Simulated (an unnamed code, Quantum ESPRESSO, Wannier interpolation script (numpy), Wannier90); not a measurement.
# CrB2 in the unnamed code and in Quantum ESPRESSO with Wannier90, part 2 of 2

The same cell of CrB2 goes through two programs. Which numbers are robust?

unnamed code, and Quantum ESPRESSO with Wannier90; PBE, plane waves, spinors with spin–orbit coupling; Wannier interpolation.

So far. Step 4 (Sums over the zone): On the meshes from coarse to fine the spin Hall component z:xy at 100 K reads 158, 190 and 203 (hbar/e) S/cm. The last step changes it by about 6 %. Step 5 (SCF on spinors, Quantum ESPRESSO): The run ends ferromagnetic, in the typed pattern.

**9. Sums over the zone**

The same sums are made on Wannier90's model.

A script takes Wannier90's subspace and gauge as they are, with no iterations of its own, and reads the exact spin matrices. Pairs of states closer than 0.02 eV are damped in the spin and orbital sums (the key broadening serves the optics alone). Meshes are rounded to multiples of the Wannier mesh, and the results are averaged over the point group, which imposes its zeros and equalities. The key l_leaves_out drops the listed p shells from the orbital operator. Vectors are given as (σ_yz, σ_zx, σ_xy). The axis is that of the majority spin, which the programs print as a positive magnetization (up less down electrons); the magnetic moment of electrons points against their spin, so papers that count along it give the other sign.

Contents of berry.in:

```
seed = w
model = wannier90
reduce_mesh = true
fermi_energy = 16.55368
temperature = 100
threads = 4
electrons = 12
moments = 0.000 -0.000 1.595  -0.000 0.000 -0.026  0.000 0.000 -0.026
meshes = 28 28 28  60 60 60  92 92 92
outer_window = 1.62 63.87
frozen_window = 1.62 18.55
l_leaves_out = 2  # p shells of the metals
broadening = 0.2
plane = -0.5 -0.5 -0.0  1 0 0  0 1 0
plane_points = 61
node_window = 0.2
node_mesh = 14
```

Command:

```
$ python berry.py berry.in
```

The job ended after 64 s (4 threads of Arm Neoverse V2, shared host; peak memory 0.34 GiB; 3.5 min of CPU time).

Counting electrons on the dense mesh moves the Fermi energy by -25 meV from the typed one; the mesh and smearing of the self-consistent run and the miss of the model all enter. All sums of the script use the moved value.

The model follows the run's bands within 1.5 eV of the Fermi energy to 38 meV r.m.s. and 223 meV at worst, inside the 50 and 400 meV that were set as limits.

On the meshes from coarse to fine the Hall conductivity along the spin axis at 100 K reads -291, -334 and -288 S/cm. The last step changes it by about 16 %, so the sum is not converged.

On the meshes from coarse to fine the spin Hall component z:xy at 100 K reads 91, 147 and 141 (hbar/e) S/cm. The last step changes it by about 4 %.

**10. Side by side**

Potentials: norm-conserving in the unnamed code, norm-conserving in Quantum ESPRESSO (the same PseudoDojo files). Cutoffs 900 and 966 eV, self-consistent meshes 7×7×6 and 7×7×6, smearing 0.05 and 0.136 eV.

```
                                              quantity  unnamed  Quantum ESPRESSO
          Hall conductivity along the spin axis (S/cm)     -420              -288
                spin Hall conductivity ((hbar/e) S/cm)      203               141
miss along the path near the Fermi energy, r.m.s. (eV)  0.03290            0.0377
```

The runs together. Anomalous Hall conductivity against shift of the Fermi energy, zero at the neutral filling:

```
shift of the Fermi energy (eV)  unnamed (S/cm)  Quantum ESPRESSO (S/cm)
                         -1.50           78.8                     89.8
                         -1.40            228                      252
                         -1.35            227                      173
                         -1.25          -38.7                      -65
                         -1.20            -53                    -72.1
                         -1.10           38.8                      -28
                         -1.00           35.8                    -33.4
                         -0.95          -64.4                    -54.2
                         -0.85           -105                     -133
                         -0.75           -296                     -278
                         -0.70           -953                     -833
                         -0.60           -768                     -393
                         -0.55           -637                     -344
                         -0.45            193                    -96.4
                         -0.35            231                    -45.6
                         -0.30            192                    -95.2
                         -0.20            198                      118
                         -0.10          -33.9                    -31.4
                         -0.05           -352                     -165
                          0.00           -420                     -288
                          0.05           -373                     -252
                          0.10           -199                     -145
                          0.20           60.9                      136
                          0.30             53                      114
                          0.35           24.6                     99.9
                          0.45           14.2                     86.5
                          0.55            6.7                     46.4
                          0.60           23.4                     87.1
                          0.70           -286                     -215
                          0.75           -307                     -321
                          0.85           -346                     -301
                          0.95           -381                     -393
                          1.00           -474                     -450
                          1.10           -553                     -595
                          1.20           -769                     -735
                          1.25           -632                     -639
                          1.35           -312                     -370
                          1.40           -401                     -412
                          1.50           -488                     -457
```

**11. What came out**

```json
{
 "Hall conductivity along the spin axis, the unnamed code": "-420 S/cm",
 "Hall conductivity along the spin axis, Quantum ESPRESSO": "-288 S/cm",
 "spin Hall conductivity, the unnamed code": "203 (hbar/e) S/cm",
 "spin Hall conductivity, Quantum ESPRESSO": "141 (hbar/e) S/cm"
}
```

The Hall conductivities, -420 and -288, differ by 31 % of the larger, more than the last mesh step of either sum. The cause can lie in the models or in the self-consistent states themselves; these runs don't tell which. The spin Hall conductivities, 203 and 141, differ by 31 % of the larger, more than the last mesh step of either sum. The cause can lie in the models or in the self-consistent states themselves; these runs don't tell which. In doubt for the unnamed code: the Hall value (on a common mesh the model from a second program gives -288 against -420 for one component) and the spin Hall value (on the coarsest mesh the averaging over the point group removed a part that isn't small against it). A shift of the Fermi energy by ±0.1 eV moves the largest component of the unnamed-code model between -420 and -33.9 S/cm, so doping, disorder or another functional can change it much. Narrow spikes in the scan can be artefacts of the mesh. In doubt for Quantum ESPRESSO: the Hall value (not converged in the mesh) and the spin Hall value (on the coarsest mesh the averaging over the point group removed a part that isn't small against it). Over the scan the two curves (xy) lie furthest apart at a shift of -1.05 eV (4510 against 266), which is 94 % of the larger curve's peak; it is a single point of the scan and may be an artefact of the mesh. Both models are summed by one script on like meshes, so this tests the states and the Wannier functions, not the sum. The spin operators differ too: projected for the unnamed code, exact for Quantum ESPRESSO. postw90, at 0 K, on coarse meshes and at the typed Fermi energy (+25 meV from the one used above), gives a Hall vector of (28, -157, -171) S/cm on 20×20×20 and a spin Hall component z:xy of 47.9 on 20×20×20; sums at 0 K on such meshes scatter widely, and this one lies far from the dense value. The self-consistent runs give net moments of 1.66 and 1.66 μB a cell. In the results only the spin Hall component with the spin along the moments is given; where spin–orbit splittings are small, it also hangs on the damping of close pairs (0.02 eV here). Only the intrinsic part is computed; wherever there are carriers, scattering adds side-jump and skew parts of either sign. The typed magnetic state was kept; it was not shown to be the lowest, and a real sample may order otherwise.

[Logs and program files are shortened in this print: banners, set-up blocks, solver, clock and traceback lines can be left out without a mark of their own.]

[Logs are printed without paths, hosts, clocks, repeated set-up lines and the standing remarks that a program may print on its own settings, such as how far it seeks lower states.]

[Hosts, paths, dates, database ids (printed as entryN), source tags and the programs' standing remarks are cut or masked in the printed files.]

[Where a cell is said to come from a database of computed structures, the database is the Materials Project.]

[Lattice constants of own cells that a recipe calls measured were typed without a cited source.]

[This study's Quantum ESPRESSO runs used version 7.5.]
